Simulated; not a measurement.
# Simulated XPS, UPS and emission spectra of MnO2, part 3 of 5

Aim: the valence spectrum of MnO2 from He I to hard X-rays, and which orbitals make each feature.

DFT, PBE, plane-wave PAW, default files, scalar-relativistic (the session's first sound run).

So far. Step 2 (The base run): At this lattice the functional leaves a pressure of 5.7 GPa, which widens the bands against the functional's own equilibrium. At the Fermi level the DOS is 0.09 states/eV a cell, a small value.

In doubt: warnings of the run leave room for a lower electronic state (step 5), so energies may not be the lowest and differences between runs may mislead.

### 4. Antiparallel moments

Level of this step: DFT, PBE+U, plane-wave PAW, default files, scalar-relativistic.

The spectrum can hang on the magnetic order, so an antiparallel start is tried.

Input file input.yaml:

```yaml
crystal:
  lattice:
    - [4.3983, 0.0, 0.0]
    - [0.0, 4.3983, 0.0]
    - [0.0, 0.0, 2.873]
  atoms:
    - { symbol: Mn, position: [0.5, 0.5, 0.5], spin: 4.0 }
    - { symbol: Mn, position: [0.0, 0.0, 0.0], spin: -4.0 }
    - { symbol: O, position: [0.80515, 0.19485, 0.5] }
    - { symbol: O, position: [0.69485, 0.69485, 0.0] }
    - { symbol: O, position: [0.19485, 0.80515, 0.5] }
    - { symbol: O, position: [0.30515, 0.30515, 0.0] }
magnetization:
  spin_polarized: true
kpoints:
  mp_grid: { grid: [6, 6, 8] }
  band_path:
    path:
      - [[0.0, 0.0, 0.0], [0.0, 0.5, 0.0], [0.5, 0.5, 0.0], [0.0, 0.0, 0.0], [0.0, 0.0, 0.5], [0.0, 0.5, 0.5], [0.5, 0.5, 0.5], [0.0, 0.0, 0.5]]
      - [[0.0, 0.5, 0.0], [0.0, 0.5, 0.5]]
      - [[0.5, 0.5, 0.0], [0.5, 0.5, 0.5]]
    npoints: 10
scf:
  occupations: { method: fermi_dirac, width: 0.02 }
  n_extra_bands: 16
hamiltonian:
  xc: pbe
  pseudopotentials: { kind: paw }
  hubbard: [{ species: Mn, l: d, u_eff: 3.9 }]
output:
  forces: true
  stress: true
  dos:
    projected: true
    de: 0.05
    e_range: [-36, 12]
    nscf_kmesh: { grid: [10, 10, 14] }
  fatbands: true
```

Command:

```
$ dft run input.yaml --threads 2 --pin off --max-ram 4096MiB --backend cpu --events-out ev --progress --plain --runs-dir out
```

Numbers of over 12 decimals in the logs are rounded to 6 here.

Log:

```text
[...]
Crystal: 6 atoms, lattice volume = 55.578 Å³
Basis set: ecut = 420 eV, 1073 PW (Γ), exchange–correlation on 60×60×40 points (8 copies of the dense FFT grid, shifted against one another)
Bands: 43, of which v1, the nominal top of the filled ones, is band 27 counted from 1 (26 counted from 0)
Symmetry: 8 space group operations
[...]
k-points: 65 of 288
[...]
Starting moments: Σ|m| = 8 μB on 2 of 6 sites
Starting magnetic order: altermagnet, d-wave, planar spin-momentum locking; spin-degenerate planes through Γ normal to [0 1 0], [1 0 0] of the run's lattice
[...]
SCF iter   1: F=—  HF=-10061.782069 eV  |F-HF|=—  |Δ(HF+E_count)|=         —  Δρ=9.61e-2 (↑9.61e-2 ↓9.61e-2)  dr2=1.81e1  dr2_m=3.46e-1  M=-0.000 μB ∫|m|=7.316 μB  β_m=0.30  ethr=3.10e-3  ⟨swp⟩=5.3  Hψ=21115  notcnv=0  defer=25
[...]
SCF iter   2: F=—  HF=-10060.536153 eV  |F-HF|=—  |Δ(HF+E_count)|=    1.25e0  Δρ=4.97e-2 (↑4.97e-2 ↓4.97e-2)  dr2=1.59e0  dr2_m=6.02e-1  M=0.000 μB ∫|m|=7.249 μB  β_m=0.30  ethr=3.10e-3  ⟨swp⟩=3.0  Hψ=11650  notcnv=0  defer=1164
[...]
spin=Collinear: Resta preconditioning applied to the charge; magnetization (m = ρ↑ − ρ↓) channel mixes plain (no charge-response kernel on spin).
SCF iter   3: F=—  HF=-10061.128402 eV  |F-HF|=—  |Δ(HF+E_count)|=   5.92e-1  Δρ=3.49e-2 (↑3.49e-2 ↓3.49e-2)  dr2=5.81e-1  dr2_m=3.57e-1  M=0.000 μB ∫|m|=7.138 μB  β_m=0.30  ethr=2.95e-3  ⟨swp⟩=2.0  Hψ=7536  notcnv=0  defer=1166
[...]
SCF iter  18: F=-10062.215929 eV  HF=-10062.215929 eV  |F-HF|=6.02e-8  |Δ(HF+E_count)|=   8.09e-9  Δρ=6.04e-6 (↑6.04e-6 ↓4.97e-6)  dr2=6.38e-8  dr2_m=8.59e-10  M=0.000 μB ∫|m|=6.302 μB  ethr=1.85e-10  ⟨swp⟩=9.4  Hψ=26604  notcnv=0
SCF 1 converged in 18 iterations: F = -10062.215929 eV  dr2 = 6.38e-8
[...]
SCF converged after 18 iterations
Magnetization: 0.0000 μB (27.0000 up, 27.0000 down)
Absolute magnetization: 6.3198 μB (∫|ρ↑−ρ↓|, with the PAW one-centre terms)
[...]
Per-site moments (μB) at R_I (Å): [(2.551657, 0.775287), (-2.551653, 0.775287), (-0.014337, 0.775287), (0.014339, 0.775287), (-0.014337, 0.775287), (0.014339, 0.775287)]
Free energy (F): -10062.215929 eV
[...]
Internal energy: -10062.215928 eV  (E = F + TS)
E sigma→0 (E₀):  -10062.215929 eV
Entropy (-TS):   -0.000000 eV (-0.000 meV/atom)
Fermi energy:    10.781823 eV
[...]
--- Forces (eV/Å), atoms counted from 1 ---
  atom   1  Mn     0.00000000     0.00000000     0.00000000
  atom   2  Mn    -0.00000000    -0.00000000     0.00000000
  atom   3  O     -0.06589339     0.06589339     0.00000000
  atom   4  O      0.06590862     0.06590862     0.00000000
  atom   5  O      0.06589339    -0.06589339     0.00000000
  atom   6  O     -0.06590862    -0.06590862     0.00000000
  max |Σ_I F_I| component: 4.16e-17 eV/Å
--- Stress (GPa, compression-positive) ---
        7.086801       0.000726       0.000000
        0.000726       7.086801       0.000000
        0.000000       0.000000      11.824281
  P = ⅓ Tr σ = 8.6660 GPa (86.660 kbar)
--- Band table (eV; the first three rows and the last of 130) ---
  k-point 0 ↑: bands = [... 23 lower, 9.3498, 9.9358, 9.9883, 10.6070, 10.9564, 12.0725, 12.8763, 13.7408, ... 12 higher]
  k-point 1 ↑: bands = [... 23 lower, 8.9038, 9.5573, 9.9734, 10.4401, 11.1160, 12.2358, 13.1771, 13.6614, ... 12 higher]
  k-point 2 ↑: bands = [... 23 lower, 8.1564, 8.6144, 10.0109, 10.0326, 11.4334, 12.4355, 13.4777, 13.6709, ... 12 higher]
  k-point 64 ↓: bands = [... 23 lower, 9.0808, 9.5826, 9.9264, 9.9723, 12.5129, 12.7535, 12.9430, 13.4137, ... 12 higher]
Occupation matrices written to <dir>
```

Run time: 50 s. Hardware: 2 threads of Arm Neoverse V2, shared host; peak memory 0.89 GiB.

This step gave:

- free energy: -10062.2159 eV
- Fermi energy: 10.78 eV
- gap by band count: 0.3494 eV
- absolute magnetization: 6.320 μB
- site moments: 2.552, -2.552, -0.01434, 0.01434, -0.01434, 0.01434 μB
- symmetry operations: 8
- pressure: 8.666 GPa
- share of occupied states in no projected shell: 0.0048 of the occupied states in the window
- DOS at the Fermi level: 0 states/eV/cell

Electronic bands along the path, in eV, zero at the Fermi level; # counts the bands kept:

| point | up #13 | up #14 | up #15 | up #16 | down #13 | down #14 | down #15 | down #16 |
| --- | --- | --- | --- | --- | --- | --- | --- | --- |
| Γ | -0.85 | -0.80 | -0.18 | 0.17 | -0.85 | -0.80 | -0.18 | 0.17 |
| halfway | -1.34 | -1.29 | -0.45 | 1.25 | -1.34 | -1.29 | -0.45 | 1.25 |
| X | -1.65 | -1.13 | -0.96 | 2.17 | -1.65 | -1.13 | -0.96 | 2.17 |
| halfway | -2.10 | -1.48 | -0.49 | 1.20 | -2.10 | -1.48 | -0.49 | 1.20 |
| M | -1.80 | -1.78 | -0.29 | 0.32 | -1.80 | -1.78 | -0.29 | 0.32 |
| halfway | -2.03 | -0.96 | -0.58 | 0.60 | -1.59 | -0.92 | -0.40 | 1.27 |
| Γ | -0.85 | -0.80 | -0.18 | 0.17 | -0.85 | -0.80 | -0.18 | 0.17 |
| halfway | -2.17 | -0.77 | -0.75 | 0.65 | -2.17 | -0.77 | -0.75 | 0.65 |
| Z | -2.16 | -1.37 | -0.55 | 1.29 | -2.16 | -1.37 | -0.55 | 1.29 |
| halfway | -2.25 | -1.34 | -0.78 | 1.11 | -2.25 | -1.34 | -0.78 | 1.11 |
| R | -1.56 | -1.41 | -1.41 | 0.73 | -1.56 | -1.41 | -1.41 | 0.74 |
| halfway | -1.50 | -1.18 | -1.07 | 1.17 | -1.50 | -1.18 | -1.07 | 1.17 |
| A | -1.20 | -0.86 | -0.81 | 1.73 | -1.20 | -0.86 | -0.81 | 1.73 |
| halfway | -1.79 | -1.16 | -1.09 | 0.73 | -1.69 | -1.25 | -0.73 | 1.22 |
| Z | -2.16 | -1.37 | -0.55 | 1.29 | -2.16 | -1.37 | -0.55 | 1.29 |
| jump to X | -1.65 | -1.13 | -0.96 | 2.17 | -1.65 | -1.13 | -0.96 | 2.17 |
| halfway | -1.34 | -1.17 | -0.86 | 1.32 | -1.34 | -1.17 | -0.86 | 1.32 |
| R | -1.56 | -1.41 | -1.41 | 0.73 | -1.56 | -1.41 | -1.41 | 0.74 |
| jump to M | -1.80 | -1.78 | -0.29 | 0.32 | -1.80 | -1.78 | -0.29 | 0.32 |
| halfway | -2.10 | -1.81 | -0.58 | 1.02 | -2.10 | -1.81 | -0.58 | 1.02 |
| A | -1.20 | -0.86 | -0.81 | 1.73 | -1.20 | -0.86 | -0.81 | 1.73 |

Of the projections kept (Mn d, O s, O p, not projected), the largest for each band there; the rest of the weight can lie on other orbitals:

```
point    up #13    up #14    up #15     up #16  down #13  down #14  down #15   down #16
    Γ  O p 0.99  O p 0.99  O p 0.99  Mn d 0.81  O p 0.99  O p 0.99  O p 0.99  Mn d 0.81
    X  O p 0.73  O p 0.94  O p 0.90  Mn d 0.88  O p 0.73  O p 0.94  O p 0.90  Mn d 0.88
    M  O p 0.98  O p 0.98  O p 0.83  Mn d 0.80  O p 0.98  O p 0.98  O p 0.83  Mn d 0.80
    Γ  O p 0.99  O p 0.99  O p 0.99  Mn d 0.81  O p 0.99  O p 0.99  O p 0.99  Mn d 0.81
    Z  O p 0.88  O p 0.84  O p 0.82  Mn d 0.54  O p 0.88  O p 0.84  O p 0.82  Mn d 0.54
    R  O p 0.99  O p 0.99  O p 0.67  Mn d 0.72  O p 0.99  O p 0.99  O p 0.67  Mn d 0.72
```

The DOS has structure finer than the step of the table below, so its rows give means over 1 eV, whole bins alone (the curve runs from -21.2 to 11.9 eV). Peaks (eV: height): total -17.6: 14.9, -5.8: 11.2, -4.0: 7.35, 2.7: 10.3; O 2p -5.8: 4.98, -3.1: 4.61, -1.3: 5.43, -0.9: 4.47; Mn 3d -5.8: 6.10, 1.4: 3.11, 2.7: 8.64, 4.1: 3.41; Mn 4s -18.6: 0.409, -6.7: 0.132, 11.4: 0.569; O 2s -17.6: 13.6.

* holds the states left over by the projection beside any projected weight of its own. Table of DOS by E, zero at the Fermi level; means over each step; values in states/eV/cell:

```csv
E (eV),total,O 2p,Mn 3d,Mn 4s,O 2s,Mn 4p*
-20,0.0705,2.9e-4,3.2e-4,0.0259,0.0438,8.7e-5
-19,1.39,0.0181,0.0300,0.316,1.02,0.00550
-18,5.83,0.0488,0.392,0.185,5.16,0.0296
-17,0.708,0.00287,0.0437,0.00127,0.654,0.00357
-16,0,0,0,0,0,0
-15,0,0,0,0,0,0
-14,0,0,0,0,0,0
-13,0,0,0,0,0,0
-12,0,0,0,0,0,0
-11,0,0,0,0,0,0
-10,0,0,0,0,0,0
-9,0,0,0,0,0,0
-8,0.749,0.330,0.392,0.0112,0.0125,0.00324
-7,3.10,1.46,1.55,0.0532,0.0126,0.0151
-6,5.67,2.69,2.85,0.0717,0.0266,0.0267
-5,3.25,1.82,1.30,0.0557,0.0473,0.0263
-4,4.95,3.18,1.61,0.0588,0.0512,0.0611
-3,4.64,3.38,1.13,0.0222,0.0403,0.0663
-2,3.36,2.71,0.580,0.0115,0.0300,0.0325
-1,4.01,3.59,0.372,0.00434,0.0172,0.0290
0,0.311,0.260,0.0469,2.0e-4,0.00286,0.00164
1,2.41,0.660,1.54,0.00424,0.174,0.0277
2,2.63,0.721,1.80,0.00750,0.0723,0.0230
3,5.07,0.993,3.97,0.0179,0.0492,0.0390
4,3.73,1.38,2.20,0.00696,0.110,0.0434
5,0.128,0.0537,0.0709,2.0e-4,0.00136,0.00140
6,0,0,0,0,0,0
7,0,0,0,0,0,0
8,0.0268,6.4e-4,7.0e-5,0.0158,0.00958,7.6e-4
9,0.189,0.0116,7.4e-4,0.112,0.0542,0.0101
10,0.396,0.0341,0.00212,0.235,0.0780,0.0461
11,0.892,0.0644,0.00475,0.439,0.0886,0.295
```

Side by side:

```
                               quantity  this run  base run  difference
DOS at the Fermi level (states/eV/cell)         0    0.0936     -0.0936
```

### 5. With PBEsol

This step: DFT, PBEsol, plane-wave PAW, default files, scalar-relativistic.

The run is repeated with PBEsol on the same cell, to see how much the levels hang on the functional.

Changes to input.yaml since step 4:

```diff
@@ -7,3 +7,3 @@
     - { symbol: Mn, position: [0.5, 0.5, 0.5], spin: 4.0 }
-    - { symbol: Mn, position: [0.0, 0.0, 0.0], spin: -4.0 }
+    - { symbol: Mn, position: [0.0, 0.0, 0.0], spin: 4.0 }
     - { symbol: O, position: [0.80515, 0.19485, 0.5] }
@@ -26,5 +26,4 @@
 hamiltonian:
-  xc: pbe
+  xc: pbesol
   pseudopotentials: { kind: paw }
-  hubbard: [{ species: Mn, l: d, u_eff: 3.9 }]
 output:
```

Log:

```text
[...]
Crystal: 6 atoms, lattice volume = 55.578 Å³
Basis set: ecut = 420 eV, 1073 PW (Γ), exchange–correlation on 60×60×40 points (8 copies of the dense FFT grid, shifted against one another)
Bands: 43, of which v1, the nominal top of the filled ones, is band 27 counted from 1 (26 counted from 0)
Symmetry: 16 space group operations
[...]
k-points: 50 of 288
[...]
Starting moments: Σ|m| = 8 μB on 2 of 6 sites
[...]
SCF iter   1: F=—  HF=-9980.825589 eV  |F-HF|=—  |Δ(HF+E_count)|=         —  Δρ=7.63e-2 (↑5.72e-2 ↓7.63e-2)  dr2=2.07e0  dr2_m=1.58e0  M=5.998 μB ∫|m|=6.283 μB  β_m=0.30  ethr=3.10e-3  ⟨swp⟩=5.4  Hψ=16097  notcnv=0  defer=10
[...]
SCF iter  13: F=-9980.902046 eV  HF=-9980.902046 eV  |F-HF|=3.46e-11  |Δ(HF+E_count)|=   2.20e-9  Δρ=2.98e-7 (↑2.44e-7 ↓2.98e-7)  dr2=9.00e-11  dr2_m=7.42e-12  M=5.995 μB ∫|m|=6.128 μB  ethr=6.57e-12  ⟨swp⟩=6.7  Hψ=19032  notcnv=0
SCF 1 converged in 13 iterations: F = -9980.902046 eV  dr2 = 9.00e-11
[...]
SCF converged after 13 iterations
Magnetization: 5.9948 μB (29.9974 up, 24.0026 down)
Absolute magnetization: 6.1456 μB (∫|ρ↑−ρ↓|, with the PAW one-centre terms)
[...]
Per-site moments (μB) at R_I (Å): [(2.367632, 0.775287), (2.367632, 0.775287), (0.103635, 0.775287), (0.103635, 0.775287), (0.103635, 0.775287), (0.103635, 0.775287)]
Free energy (F): -9980.902046 eV
[...]
Internal energy: -9980.901422 eV  (E = F + TS)
E sigma→0 (E₀):  -9980.901734 eV
Entropy (-TS):   -0.000625 eV (-0.104 meV/atom)
Fermi energy:    10.891439 eV
[...]
--- Forces (eV/Å), atoms counted from 1 ---
  atom   1  Mn     0.00000000     0.00000000     0.00000000
  atom   2  Mn     0.00000000    -0.00000000     0.00000000
  atom   3  O      0.03597289    -0.03597289     0.00000000
  atom   4  O     -0.03597289    -0.03597289     0.00000000
  atom   5  O     -0.03597289     0.03597289     0.00000000
  atom   6  O      0.03597289     0.03597289     0.00000000
  max |Σ_I F_I| component: 6.94e-18 eV/Å
--- Stress (GPa, compression-positive) ---
       -2.234318       0.000000       0.000000
        0.000000      -2.234318       0.000000
        0.000000       0.000000      -5.431256
  P = ⅓ Tr σ = -3.3000 GPa (-33.000 kbar)
--- Band table (eV; the first three rows and the last of 100) ---
  k-point 0 ↑: bands = [... 23 lower, 8.3191, 8.4733, 9.0538, 9.5455, 9.5455, 10.1282, 10.6456, 10.7660, ... 12 higher]
  k-point 1 ↑: bands = [... 23 lower, 8.2284, 8.5796, 9.1311, 9.8555, 9.8555, 9.9216, 10.6916, 10.9548, ... 12 higher]
  k-point 2 ↑: bands = [... 23 lower, 8.1605, 8.5897, 9.1692, 9.5060, 10.2979, 10.2979, 10.4762, 11.4612, ... 12 higher]
  k-point 49 ↓: bands = [... 23 lower, 9.3243, 11.9008, 11.9008, 11.9332, 11.9332, 12.3751, 12.3751, 14.0156, ... 12 higher]
```

Wall time 34 s (2 threads); peak memory 0.56 GiB.

This step gave:

| Quantity | Value |
| --- | --- |
| free energy | -9980.9020 eV |
| energy at zero smearing | -9980.9017 eV |
| smearing term TS | 6.25e-4 eV |
| Fermi energy | 10.89 eV |
| magnetization | 5.995 μB |
| absolute magnetization | 6.146 μB |
| site moments | 2.368, 2.368, 0.1036, 0.1036, 0.1036, 0.1036 μB |
| symmetry operations | 16 |
| pressure | -3.300 GPa |
| DOS at the Fermi level | 0.2249 states/eV/cell |

The electronic bands at the labelled points (eV, zero at the Fermi level; # counts the bands kept):

| point | up #17 | up #18 | up #19 | up #20 | down #12 | down #13 | down #14 | down #15 |
| --- | --- | --- | --- | --- | --- | --- | --- | --- |
| Γ | -0.76 | -0.24 | -0.12 | 2.67 | -0.46 | 0.01 | 0.32 | 0.47 |
| halfway | -0.90 | -0.31 | 0.76 | 2.52 | -0.72 | 0.34 | 0.71 | 0.71 |
| X | -0.72 | -0.72 | 2.16 | 2.16 | -1.32 | 0.71 | 0.71 | 1.07 |
| halfway | -0.28 | -0.28 | 1.79 | 1.79 | -1.79 | 0.45 | 0.45 | 0.77 |
| M | -0.04 | -0.04 | 1.41 | 1.41 | -2.03 | 0.05 | 0.05 | 0.48 |
| halfway | -0.60 | -0.17 | 0.89 | 2.41 | -0.98 | 0.08 | 0.47 | 0.76 |
| Γ | -0.76 | -0.24 | -0.12 | 2.67 | -0.46 | 0.01 | 0.32 | 0.47 |
| halfway | -0.59 | -0.41 | 0.57 | 1.85 | -1.02 | 0.52 | 0.54 | 0.91 |
| Z | -0.18 | -0.18 | 1.22 | 1.22 | -2.51 | 1.00 | 1.00 | 1.35 |
| halfway | -0.12 | -0.12 | 0.50 | 0.50 | -2.46 | 0.84 | 0.84 | 1.01 |
| R | -0.06 | -0.06 | 0.16 | 0.16 | -1.67 | 0.19 | 0.19 | 1.02 |
| halfway | -0.29 | -0.29 | 0.65 | 0.65 | -1.61 | 0.48 | 0.48 | 1.03 |
| A | -0.79 | -0.79 | 1.67 | 1.67 | -1.56 | 1.01 | 1.01 | 1.05 |
| halfway | -0.49 | -0.03 | 0.10 | 1.66 | -1.87 | 0.44 | 1.00 | 1.03 |
| Z | -0.18 | -0.18 | 1.22 | 1.22 | -2.51 | 1.00 | 1.00 | 1.35 |
| jump to X | -0.72 | -0.72 | 2.16 | 2.16 | -1.32 | 0.71 | 0.71 | 1.07 |
| halfway | -0.62 | -0.62 | 0.91 | 0.91 | -1.57 | 0.81 | 0.81 | 1.30 |
| R | -0.06 | -0.06 | 0.16 | 0.16 | -1.67 | 0.19 | 0.19 | 1.02 |
| jump to M | -0.04 | -0.04 | 1.41 | 1.41 | -2.03 | 0.05 | 0.05 | 0.48 |
| halfway | -0.49 | -0.49 | 1.80 | 1.80 | -2.48 | 0.71 | 0.71 | 1.06 |
| A | -0.79 | -0.79 | 1.67 | 1.67 | -1.56 | 1.01 | 1.01 | 1.05 |

Of the projections kept (Mn s, Mn d, O s, O p, not projected), the largest for each band there; the rest of the weight can lie on other orbitals:

```
point     up #17     up #18     up #19     up #20  down #12   down #13   down #14   down #15
    Γ   O p 0.97  Mn d 0.78  Mn d 0.56   O p 0.55  O p 0.87  Mn d 0.99  Mn d 0.86  Mn d 0.99
    X  Mn d 0.49  Mn d 0.49   O p 0.48   O p 0.48  O p 0.94  Mn d 0.84  Mn d 0.84  Mn d 0.88
    M   O p 0.60   O p 0.60  Mn d 0.57  Mn d 0.57  O p 0.98  Mn d 0.96  Mn d 0.96  Mn d 0.99
    Γ   O p 0.97  Mn d 0.78  Mn d 0.56   O p 0.55  O p 0.87  Mn d 0.99  Mn d 0.86  Mn d 0.99
    Z   O p 0.58   O p 0.58  Mn d 0.58  Mn d 0.58  O p 0.87  Mn d 0.97  Mn d 0.97  Mn d 0.78
    R   O p 0.57   O p 0.57  Mn d 0.73  Mn d 0.73  O p 0.99  Mn d 0.98  Mn d 0.98  Mn d 0.98
```

Simulated valence spectra by photon energy, shown to 13 eV, since a deeper line would dwarf them at some energies; the 100 % can be that line's tail at the edge; this run's widths, added to any smearing of the DOS itself: Gaussian 0.6 eV, Lorentzian 0.2 eV plus 0.03 an eV of depth. Table of intensity by binding energy, zero at the Fermi level; values in % of the maximum within 13 eV:

```csv
binding energy (eV),40.8 eV,1486.7 eV,2150 eV,5950 eV
-1.0,2.34,2.92,3.16,3.38
-0.5,5.11,5.96,6.13,5.33
0.0,23.4,26.3,25.8,17.3
0.5,47.1,50.5,49.5,33.2
1.0,54.9,52.4,52.1,37.9
1.5,87.2,86.2,86.4,66.0
2.0,85.8,99.8,99.7,75.9
2.5,78.2,90.9,90.3,66.5
3.0,79.2,82.7,83.1,64.7
3.5,87.4,83.8,85.7,72.8
4.0,99.7,94.5,98.9,93.5
4.5,90.4,88.3,94.6,99.7
5.0,78.6,80.8,86.7,94.0
5.5,79.9,82.4,87.0,90.4
6.0,86.3,86.5,90.3,91.5
6.5,85.9,85.7,90.5,99.6
7.0,61.0,62.5,67.7,83.1
7.5,31.0,34.4,38.1,49.9
8.0,12.7,15.5,17.7,24.6
8.5,5.18,7.32,8.74,13.1
9.0,2.92,5.07,6.37,10.3
9.5,2.03,4.39,5.73,9.85
10.0,1.55,4.19,5.65,10.2
10.5,1.26,4.23,5.86,10.9
11.0,1.06,4.46,6.30,12.0
11.5,0.926,4.86,6.96,13.6
12.0,0.838,5.43,7.88,15.6
12.5,0.784,6.23,9.12,18.2
```

Spectra as before, but with a recipe of its own (widths, and in some runs the light), which changes peak heights and what is resolved: Gaussian 0.6 eV, Lorentzian 0.2 eV plus 0.03 times the binding energy, linear light, analyser at 0°, Fermi edge at 77 K; some photon energies differ too.

The two runs compared:

```csv
quantity,this run,base run,difference
DOS at the Fermi level (states/eV/cell),0.2249,0.0936,0.131
```

(Part 3 of 5 ends here.)

[Logs are printed without paths, hosts, clocks, repeated set-up lines and the standing remarks that a program may print on its own settings, such as how far it seeks lower states.]

[Hosts, paths, dates, database ids (printed as entryN), source tags and the programs' standing remarks are cut or masked in the printed files.]

[Maps of the electrostatic potential energy from the program leave out the sawtooth potential of an applied field or a dipole correction, so their vacuum need not be flat; work functions include it.]

[Peak lists hold at most the 14 tallest peaks of each spectrum; further lines can be left out.]
